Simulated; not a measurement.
# Preparing Li2O (Fm-3m) as a host crystal, part 2 of 2

Aim: the runs on the perfect crystal Li2O (Fm-3m) that a defect calculation needs first.

Plane-wave PAW DFT, PBE; relaxation of the host's cell and atoms; PAW set soft_1 (the session's first sound run).

So far: The starting structure; Host cell relaxation; Defect free supercell relaxed in its symmetry.

**4. Defect free supercell relaxed from displaced atoms**

This step: plane-wave PAW DFT, PBE; relaxation of the defect-free supercell from random displacements, a test of the host's stability; PAW set soft_1.

File pristine.rattled/input.yaml:

```yaml
crystal:
  lattice:
    - [-4.6256827137, 4.6256827137, 4.6256827137]
    - [4.6256827137, -4.6256827137, 4.6256827137]
    - [4.6256827137, 4.6256827137, -4.6256827137]
  atoms:
    - { symbol: Li, position: [0.0, 0.0, 0.25] }
    - { symbol: Li, position: [0.0, 0.25, 0.0] }
    - { symbol: Li, position: [0.0, 0.5, 0.75] }
    - { symbol: Li, position: [0.0, 0.75, 0.5] }
    - { symbol: Li, position: [0.25, 0.0, 0.0] }
    - { symbol: Li, position: [0.25, 0.25, 0.75] }
    - { symbol: Li, position: [0.25, 0.5, 0.5] }
    - { symbol: Li, position: [0.25, 0.75, 0.25] }
    - { symbol: Li, position: [0.5, 0.0, 0.75] }
    - { symbol: Li, position: [0.5, 0.25, 0.5] }
    - { symbol: Li, position: [0.5, 0.5, 0.25] }
    - { symbol: Li, position: [0.5, 0.75, 0.0] }
    - { symbol: Li, position: [0.75, 0.0, 0.5] }
    - { symbol: Li, position: [0.75, 0.25, 0.25] }
    - { symbol: Li, position: [0.75, 0.5, 0.0] }
    - { symbol: Li, position: [0.75, 0.75, 0.75] }
    - { symbol: Li, position: [0.0, 0.0, 0.75] }
    - { symbol: Li, position: [0.0, 0.25, 0.5] }
    - { symbol: Li, position: [0.0, 0.5, 0.25] }
    - { symbol: Li, position: [0.0, 0.75, 0.0] }
    - { symbol: Li, position: [0.25, 0.0, 0.5] }
    - { symbol: Li, position: [0.25, 0.25, 0.25] }
    - { symbol: Li, position: [0.25, 0.5, 0.0] }
    - { symbol: Li, position: [0.25, 0.75, 0.75] }
    - { symbol: Li, position: [0.5, 0.0, 0.25] }
    - { symbol: Li, position: [0.5, 0.25, 0.0] }
    - { symbol: Li, position: [0.5, 0.5, 0.75] }
    - { symbol: Li, position: [0.5, 0.75, 0.5] }
    - { symbol: Li, position: [0.75, 0.0, 0.0] }
    - { symbol: Li, position: [0.75, 0.25, 0.75] }
    - { symbol: Li, position: [0.75, 0.5, 0.5] }
    - { symbol: Li, position: [0.75, 0.75, 0.25] }
    - { symbol: O, position: [0.0, 0.0, 0.0] }
    - { symbol: O, position: [0.0, 0.25, 0.75] }
    - { symbol: O, position: [0.0, 0.5, 0.5] }
    - { symbol: O, position: [0.0, 0.75, 0.25] }
    - { symbol: O, position: [0.25, 0.0, 0.75] }
    - { symbol: O, position: [0.25, 0.25, 0.5] }
    - { symbol: O, position: [0.25, 0.5, 0.25] }
    - { symbol: O, position: [0.25, 0.75, 0.0] }
    - { symbol: O, position: [0.5, 0.0, 0.5] }
    - { symbol: O, position: [0.5, 0.25, 0.25] }
    - { symbol: O, position: [0.5, 0.5, 0.0] }
    - { symbol: O, position: [0.5, 0.75, 0.75] }
    - { symbol: O, position: [0.75, 0.0, 0.25] }
    - { symbol: O, position: [0.75, 0.25, 0.0] }
    - { symbol: O, position: [0.75, 0.5, 0.75] }
    - { symbol: O, position: [0.75, 0.75, 0.5] }
basis:
  ecutwfc: 420
  xc_grid: 2
hamiltonian:
  xc: pbe
  pseudopotentials: { kind: paw, paw: { folder: soft_1 } }
kpoints:
  mp_grid: { grid: [1, 1, 1] }
scf:
  occupations: { method: fermi_dirac, width: 0.01 }
  max_iter: 100
  lower_state_search: "off"
output:
  forces: true
relax:
  f_tol: 0.015
  max_steps: 120
  random_displacement: { amplitude: 0.06, seed: 702 }
checkpoint:
  write: "../pristine.rattled.run"
  compress: false
  write_wavefunctions: false
  write_every: 100000
```

The run is started by

```
dft run input.yaml --threads 4 --pin off --max-ram 17899MiB --backend cpu --events-out ev --progress --plain --runs-dir out
```

Numbers of over 12 decimals in the logs are rounded to 6 here.

The program printed:

```text
[...]
Crystal: 48 atoms, lattice volume = 395.902 Å³
Basis set: ecut = 420 eV, 7803 PW (Γ), exchange–correlation on 108×108×108 points (8 copies of the dense FFT grid, shifted against one another)
Bands: 144, of which v1, the nominal top of the filled ones, is band 96 counted from 1 (95 counted from 0)
Symmetry: 1 space group operations
k-points: 1
[...]
SCF iter   1: F=—  HF=-15677.006192 eV  |F-HF|=—  |Δ(HF+E_count)|=         —  Δρ=4.91e-2  dr2=6.85e0  ethr=3.10e-3  ⟨swp⟩=5.0  Hψ=556  notcnv=0  defer=20
[...]
SCF iter   7: F=-15676.865185 eV  HF=-15676.865186 eV  |F-HF|=6.60e-7  |Δ(HF+E_count)|=   6.69e-6  Δρ=2.33e-5  dr2=1.86e-6  ethr=2.93e-9  ⟨swp⟩=3.0  Hψ=309  notcnv=0
SCF 1 converged in 7 iterations: F = -15676.865185 eV  dr2 = 1.86e-6
[...]
relax step   1: F+E_penalty+E_count = -15676.86518485 eV  Δ(F+E_penalty+E_count) = +0.000e0 eV  max|allowed force component| = 7.104e-1 eV/Å  Δτ_max = 0.0000 Å  (7 SCF iters, dr2 threshold 5.63e-6 eV, accepted)
[...]
relax step   2: F+E_penalty+E_count = -15677.21492683 eV  Δ(F+E_penalty+E_count) = -3.497e-1 eV  max|allowed force component| = 3.004e-1 eV/Å  Δτ_max = 0.0392 Å  (6 SCF iters, dr2 threshold 3.15e-5 eV, accepted)
relax step   3: F+E_penalty+E_count = -15677.39120473 eV  Δ(F+E_penalty+E_count) = -1.763e-1 eV  max|allowed force component| = 6.627e-3 eV/Å  Δτ_max = 0.0545 Å  (6 SCF iters, dr2 threshold 5.64e-6 eV, accepted)
[...]
SCF iter   6: F=-15677.391205 eV  HF=-15677.391205 eV  |F-HF|=0.00e0  |Δ(HF+E_count)|=  3.64e-12  Δρ=6.02e-9  dr2=1.09e-13  ethr=1.00e-12  ⟨swp⟩=1.0  Hψ=248  notcnv=0
SCF 4 converged in 6 iterations: F = -15677.391205 eV  dr2 = 1.09e-13
relax step   4: F+E_penalty+E_count = -15677.39120475 eV  Δ(F+E_penalty+E_count) = -2.215e-8 eV  max|allowed force component| = 6.623e-3 eV/Å  Δτ_max = 0.0000 Å  (6 SCF iters, accepted)
SCF converged after 6 iterations
Free energy (F): -15677.391205 eV
[...]
Internal energy: -15677.391205 eV  (E = F + TS)
E sigma→0 (E₀):  -15677.391205 eV
Fermi energy:    5.376812 eV
[...]
--- Forces (eV/Å), atoms counted from 1 ---
  atom   1  Li     0.00030998    -0.00222132    -0.00293864
  atom   2  Li     0.00431035     0.00353868     0.00340854
  atom   3  Li    -0.00183655    -0.00285782     0.00205693
  atom   4  Li     0.00410158     0.00031564    -0.00314109
  atom   5  Li     0.00370351    -0.00346010     0.00327693
  atom   6  Li    -0.00467139    -0.00045698     0.00004239
  atom   7  Li    -0.00430520    -0.00507002    -0.00063929
  atom   8  Li    -0.00631598    -0.00286336    -0.00291926
  atom   9  Li     0.00050494     0.00140600    -0.00051096
  atom  10  Li     0.00007492    -0.00334900    -0.00341880
  atom  11  Li    -0.00010350     0.00445589    -0.00414737
  atom  12  Li     0.00439837     0.00250568    -0.00081027
  atom  13  Li    -0.00662268     0.00054616    -0.00144650
  atom  14  Li     0.00195452     0.00003570    -0.00409763
  atom  15  Li    -0.00501043     0.00143309     0.00504797
  atom  16  Li    -0.00346373     0.00095299    -0.00016607
  atom  17  Li     0.00423425     0.00022498     0.00240175
  atom  18  Li    -0.00087588    -0.00301070     0.00194132
  atom  19  Li     0.00156690    -0.00234309    -0.00263639
  atom  20  Li     0.00212311    -0.00078205     0.00476666
  atom  21  Li    -0.00608983    -0.00485643     0.00103831
  atom  22  Li     0.00031733     0.00395704     0.00137914
  atom  23  Li    -0.00264055     0.00281348    -0.00273948
  atom  24  Li     0.00298966    -0.00110814    -0.00527512
  atom  25  Li     0.00471220    -0.00511656    -0.00134514
  atom  26  Li     0.00318358    -0.00069989     0.00445709
  atom  27  Li     0.00510109     0.00169182     0.00210264
  atom  28  Li    -0.00396642     0.00251778    -0.00023746
  atom  29  Li     0.00310842     0.00239359    -0.00040418
  atom  30  Li    -0.00238641     0.00544051     0.00012414
  atom  31  Li     0.00380885     0.00027269     0.00323977
  atom  32  Li    -0.00176518     0.00354124    -0.00088446
  atom  33  O      0.00030919    -0.00332545     0.00088149
  atom  34  O      0.00312895    -0.00111429    -0.00377752
  atom  35  O      0.00362667     0.00175232     0.00493709
  atom  36  O     -0.00118829     0.00176519     0.00085749
  atom  37  O     -0.00449799     0.00220407    -0.00258088
  atom  38  O      0.00079286     0.00008072     0.00634515
  atom  39  O     -0.00233537    -0.00175582     0.00375002
  atom  40  O     -0.00023375    -0.00222960    -0.00200251
  atom  41  O      0.00071627     0.00314281     0.00153636
  atom  42  O      0.00458018    -0.00043202    -0.00214181
  atom  43  O      0.00389546    -0.00098302    -0.00029920
  atom  44  O     -0.00123727    -0.00064897    -0.00095164
  atom  45  O     -0.00072524    -0.00039398    -0.00468925
  atom  46  O     -0.00608402     0.00059128    -0.00054795
  atom  47  O     -0.00240527    -0.00043846    -0.00042555
  atom  48  O      0.00120759     0.00193798     0.00158335
  max |Σ_I F_I| component: 2.64e-7 eV/Å
--- Relaxed structure (4 steps of the walk, 4 accepted, 0 SCFs on fresh bases) ---
  F+E_penalty+E_count = -15677.39120475 eV   max|allowed force component| = 6.623e-3 eV/Å
  atoms:
    - { symbol: Li, position: [0.000987, -5.558923416888739e-5, 0.250135] }
    - { symbol: Li, position: [0.000459, 0.249543, -0.000373] }
    - { symbol: Li, position: [0.000794, 0.499896, 0.750081] }
    - { symbol: Li, position: [0.000623, 0.749608, 0.499710] }
    - { symbol: Li, position: [0.250636, -0.000499, 0.000191] }
    - { symbol: Li, position: [0.250709, 0.250202, 0.750510] }
    - { symbol: Li, position: [0.250842, 0.499900, 0.500298] }
    - { symbol: Li, position: [0.250953, 0.750507, 0.250533] }
    - { symbol: Li, position: [0.500850, -4.4371914333193874e-5, 0.750078] }
    - { symbol: Li, position: [0.500675, 0.249681, 0.499761] }
    - { symbol: Li, position: [0.500751, 0.499982, 0.249910] }
    - { symbol: Li, position: [0.500651, 0.749601, -0.000333] }
    - { symbol: Li, position: [0.750851, 0.000258, 0.500526] }
    - { symbol: Li, position: [0.751015, 0.250031, 0.250007] }
    - { symbol: Li, position: [0.750417, 0.499899, 0.000466] }
    - { symbol: Li, position: [0.750646, 0.749847, 0.750043] }
    - { symbol: Li, position: [0.000739, -0.000504, 0.749888] }
    - { symbol: Li, position: [0.000752, 0.249777, 0.500104] }
    - { symbol: Li, position: [0.001047, 0.499866, 0.249972] }
    - { symbol: Li, position: [0.000408, 0.749461, -8.360635023185736e-8] }
    - { symbol: Li, position: [0.250822, 0.000283, 0.500652] }
    - { symbol: Li, position: [0.250607, 0.249915, 0.249878] }
    - { symbol: Li, position: [0.250681, 0.500253, 0.000352] }
    - { symbol: Li, position: [0.250822, 0.749974, 0.749965] }
    - { symbol: Li, position: [0.501145, -0.000214, 0.249974] }
    - { symbol: Li, position: [0.500450, 0.249460, 2.4303575849232706e-5] }
    - { symbol: Li, position: [0.500668, 0.499467, 0.749792] }
    - { symbol: Li, position: [0.500644, 0.749884, 0.500026] }
    - { symbol: Li, position: [0.750748, -0.000203, 3.4389255953115594e-5] }
    - { symbol: Li, position: [0.750573, 0.250267, 0.750196] }
    - { symbol: Li, position: [0.750600, 0.499672, 0.499895] }
    - { symbol: Li, position: [0.750711, 0.750299, 0.250224] }
    - { symbol: O, position: [0.000709, -0.000261, 3.5909141636254196e-5] }
    - { symbol: O, position: [0.000749, 0.249930, 0.750115] }
    - { symbol: O, position: [0.000713, 0.499774, 0.500013] }
    - { symbol: O, position: [0.000712, 0.749935, 0.250159] }
    - { symbol: O, position: [0.250708, -0.000104, 0.750122] }
    - { symbol: O, position: [0.250697, 0.249811, 0.500128] }
    - { symbol: O, position: [0.250706, 0.499910, 0.250145] }
    - { symbol: O, position: [0.250822, 0.749881, 0.000125] }
    - { symbol: O, position: [0.500731, -2.274340992293797e-5, 0.500128] }
    - { symbol: O, position: [0.500760, 0.249764, 0.249955] }
    - { symbol: O, position: [0.500673, 0.499853, 4.5716895669710715e-5] }
    - { symbol: O, position: [0.500746, 0.749890, 0.750054] }
    - { symbol: O, position: [0.750867, -2.8044833698226412e-5, 0.250083] }
    - { symbol: O, position: [0.750699, 0.249935, 8.710450489296528e-5] }
    - { symbol: O, position: [0.750658, 0.499853, 0.750077] }
    - { symbol: O, position: [0.750635, 0.749850, 0.499995] }
```

The job ended after 5 s (4 threads of Arm Neoverse V2, shared host; peak memory 0.48 GiB; 17 s of CPU time).

Step by step:

| step | energy less that of the first step (eV) | largest force component (eV/Å) |
| --- | --- | --- |
| 1 | 0.0000 | 0.7104 |
| 2 | -0.3497 | 0.3004 |
| 3 | -0.5260 | 0.0066 |
| 4 | -0.5260 | 0.0066 |

The relaxation ends 11 meV an atom lower than the displaced start, with a largest force component of 0.0066 eV/Å.

**5. Host on a dense mesh**

This step: plane-wave PAW DFT, PBE; single point of the defect-free host, a test of the k-point sampling; PAW set soft_1.

System of this step: Li2O (Fm-3m). It takes space group Fm-3m (No. 225, cubic). The conventional cell has a = 4.626 Å, b = 4.626 Å, c = 4.626 Å, α = 90.00°, β = 90.00°, γ = 90.00°. Nearest to Li lie 4 O at 2.00 Å. O has 8 Li at 2.00 Å nearest. Farther neighbours and most contacts between anions are not listed.

File dense/input.yaml:

```yaml
crystal:
  lattice:
    - [0.0, 2.3128413568, 2.3128413568]
    - [2.3128413568, 0.0, 2.3128413568]
    - [2.3128413568, 2.3128413568, 0.0]
  atoms:
    - { symbol: Li, position: [0.75, 0.75, 0.75] }
    - { symbol: Li, position: [0.25, 0.25, 0.25] }
    - { symbol: O, position: [0.0, 0.0, 0.0] }
basis:
  ecutwfc: 420
  xc_grid: 2
hamiltonian:
  xc: pbe
  pseudopotentials: { kind: paw, paw: { folder: soft_1 } }
kpoints:
  mp_grid: { grid: [10, 10, 10] }
scf:
  occupations: { method: fermi_dirac, width: 0.01 }
  max_iter: 100
  lower_state_search: "off"
checkpoint:
  write: "../dense.run"
  compress: false
  write_wavefunctions: false
  write_every: 100000
```

The program printed:

```text
[...]
Crystal: 3 atoms, lattice volume = 24.744 Å³
Basis set: ecut = 420 eV, 531 PW (Γ), exchange–correlation on 48×48×48 points (8 copies of the dense FFT grid, shifted against one another)
Bands: 10, of which v1, the nominal top of the filled ones, is band 6 counted from 1 (5 counted from 0)
Symmetry: 48 space group operations
[...]
k-points: 47 of 1000
[...]
SCF iter   1: F=—  HF=-979.870140 eV  |F-HF|=—  |Δ(HF+E_count)|=         —  Δρ=4.86e-2  dr2=4.00e-1  ethr=3.10e-3  ⟨swp⟩=5.6  Hψ=2634  notcnv=0
[...]
SCF iter   6: F=-979.868207 eV  HF=-979.868207 eV  |F-HF|=5.58e-9  |Δ(HF+E_count)|=   9.67e-8  Δρ=3.87e-6  dr2=1.65e-9  ethr=8.33e-10  ⟨swp⟩=2.0  Hψ=940  notcnv=0
SCF 1 converged in 6 iterations: F = -979.868207 eV  dr2 = 1.65e-9
[...]
SCF converged after 6 iterations
Free energy (F): -979.868207 eV
[...]
Internal energy: -979.868207 eV  (E = F + TS)
E sigma→0 (E₀):  -979.868207 eV
Fermi energy:    5.348515 eV
[...]
```

The job ended after 0.28 s (4 threads; peak memory 0.24 GiB).

In the SCF lines HF is the Harris–Foulkes energy and dr2 the Hartree energy of the density residual, in eV; the loop may stop once dr2 is under the threshold and the program's other checks hold. Hψ counts applications of the Hamiltonian.

**6. Defect free supercell at the zone centre**

The supercell is run at the zone centre, to see how far that sampling misses the dense mesh.

System of this step: Li2O (Fm-3m). The cell holds 48 atoms: 32 Li and 16 O. Cell: a = 8.012 Å, b = 8.012 Å, c = 8.012 Å, α = 109.5°, β = 109.5°, γ = 109.5°.

pristine.sampling_gamma/input.yaml, as its differences from pristine.rattled/input.yaml of step 4:

```diff
@@ -66,10 +66,4 @@
   lower_state_search: "off"
-output:
-  forces: true
-relax:
-  f_tol: 0.015
-  max_steps: 120
-  random_displacement: { amplitude: 0.06, seed: 702 }
 checkpoint:
-  write: "../pristine.rattled.run"
+  write: "../pristine.sampling_gamma.run"
   compress: false
```

The program printed:

```text
[...]
Crystal: 48 atoms, lattice volume = 395.902 Å³
Basis set: ecut = 420 eV, 7803 PW (Γ), exchange–correlation on 108×108×108 points (8 copies of the dense FFT grid, shifted against one another)
Bands: 144, of which v1, the nominal top of the filled ones, is band 96 counted from 1 (95 counted from 0)
Symmetry: 768 space group operations
[...]
k-points: 1
[...]
SCF iter   1: F=—  HF=-15677.407679 eV  |F-HF|=—  |Δ(HF+E_count)|=         —  Δρ=4.88e-2  dr2=6.64e0  ethr=3.10e-3  ⟨swp⟩=5.0  Hψ=568  notcnv=0  defer=7
[...]
SCF iter   4: F=—  HF=-15677.377299 eV  |F-HF|=—  |Δ(HF+E_count)|=   1.04e-2  Δρ=1.94e-3  dr2=8.78e-3  ethr=4.93e-5  ⟨swp⟩=2.0  Hψ=167  notcnv=0  defer=11
automatic band count: iteration 4 solves 111 bands in place of 144: the levels show a gap, and the empty bands left out lie too high to hold charge; the band table lists the bands solved (type scf.n_extra_bands for more)
SCF iter   5: F=—  HF=-15677.391163 eV  |F-HF|=—  |Δ(HF+E_count)|=   1.39e-2  Δρ=3.19e-4  dr2=2.43e-4  ethr=4.57e-6  ⟨swp⟩=2.0  Hψ=168  notcnv=0  defer=11
[...]
SCF iter   8: F=-15677.391419 eV  HF=-15677.391419 eV  |F-HF|=1.58e-9  |Δ(HF+E_count)|=   6.71e-8  Δρ=9.67e-7  dr2=2.92e-9  ethr=5.21e-11  ⟨swp⟩=3.0  Hψ=233  notcnv=0
SCF 1 converged in 8 iterations: F = -15677.391419 eV  dr2 = 2.92e-9
[...]
SCF converged after 8 iterations
Free energy (F): -15677.391419 eV
[...]
Internal energy: -15677.391419 eV  (E = F + TS)
E sigma→0 (E₀):  -15677.391419 eV
Fermi energy:    5.376819 eV
[...]
```

Run time: 0.95 s. Hardware: 4 threads; peak memory 0.47 GiB; 3 s of CPU time.

**7. Defect free supercell at the quarter point**

The supercell is run at one point off the zone centre, to see how far that sampling misses the dense mesh.

pristine.sampling_quarter/input.yaml, as its differences from pristine.sampling_gamma/input.yaml of step 6:

```diff
@@ -61,3 +61,3 @@
 kpoints:
-  mp_grid: { grid: [1, 1, 1] }
+  mp_grid: { grid: [1, 1, 1], shift: [0.25, 0.25, 0.25] }
 scf:
@@ -67,3 +67,3 @@
 checkpoint:
-  write: "../pristine.sampling_gamma.run"
+  write: "../pristine.sampling_quarter.run"
   compress: false
```

The program printed:

```text
[...]
Crystal: 48 atoms, lattice volume = 395.902 Å³
Basis set: ecut = 420 eV, 7803 PW (Γ), exchange–correlation on 108×108×108 points (8 copies of the dense FFT grid, shifted against one another)
Bands: 144, of which v1, the nominal top of the filled ones, is band 96 counted from 1 (95 counted from 0)
Symmetry: 768 space group operations
[...]
k-points: 1
[...]
SCF iter   1: F=—  HF=-15677.938038 eV  |F-HF|=—  |Δ(HF+E_count)|=         —  Δρ=4.87e-2  dr2=6.38e0  ethr=3.10e-3  ⟨swp⟩=5.0  Hψ=555  notcnv=0  defer=10
[...]
SCF iter   8: F=-15677.909627 eV  HF=-15677.909627 eV  |F-HF|=1.03e-9  |Δ(HF+E_count)|=   1.27e-8  Δρ=9.17e-7  dr2=2.50e-9  ethr=5.21e-11  ⟨swp⟩=3.0  Hψ=224  notcnv=0
SCF 1 converged in 8 iterations: F = -15677.909627 eV  dr2 = 2.50e-9
[...]
SCF converged after 8 iterations
Free energy (F): -15677.909627 eV
[...]
Internal energy: -15677.909627 eV  (E = F + TS)
E sigma→0 (E₀):  -15677.909627 eV
Fermi energy:    6.069491 eV
[...]
```

Elapsed: 1.4 s, on 4 threads; peak memory 0.63 GiB; 4.8 s of CPU time.

**8. Results**

```json
{"primitive cell vectors, lengths": "3.271, 3.271, 3.271 Å", "supercell relaxed in its symmetry less the displaced and relaxed one": "0.000 eV", "energy an atom at the zone centre alone less that on the dense mesh": "0.010 eV", "energy an atom at one point at (¼, ¼, ¼) less that on the dense mesh": "0.000 eV"}
```

**Reading.** Step 2: The cell shrank by 1.8 % in volume. Step 4: The energy fell by 0.526 eV from the randomly displaced start; the atoms end within 0.005 Å of the sites as typed, once the mean shift is taken out. The displaced cell ends within 0.01 eV of the symmetric one relaxed in its symmetry, so no lower structure shows in this supercell. All at zero temperature.

[Logs are printed without paths, hosts, clocks, repeated set-up lines and the standing remarks that a program may print on its own settings, such as how far it seeks lower states.]

[Hosts, paths, dates, database ids (printed as entryN), source tags and the programs' standing remarks are cut or masked in the printed files.]

[Runs of the host that timed out are not shown.]

[For some hosts the program warned that the k-mesh of the response run may be too coarse for force constants and the static dielectric constant; such warnings are not always shown.]
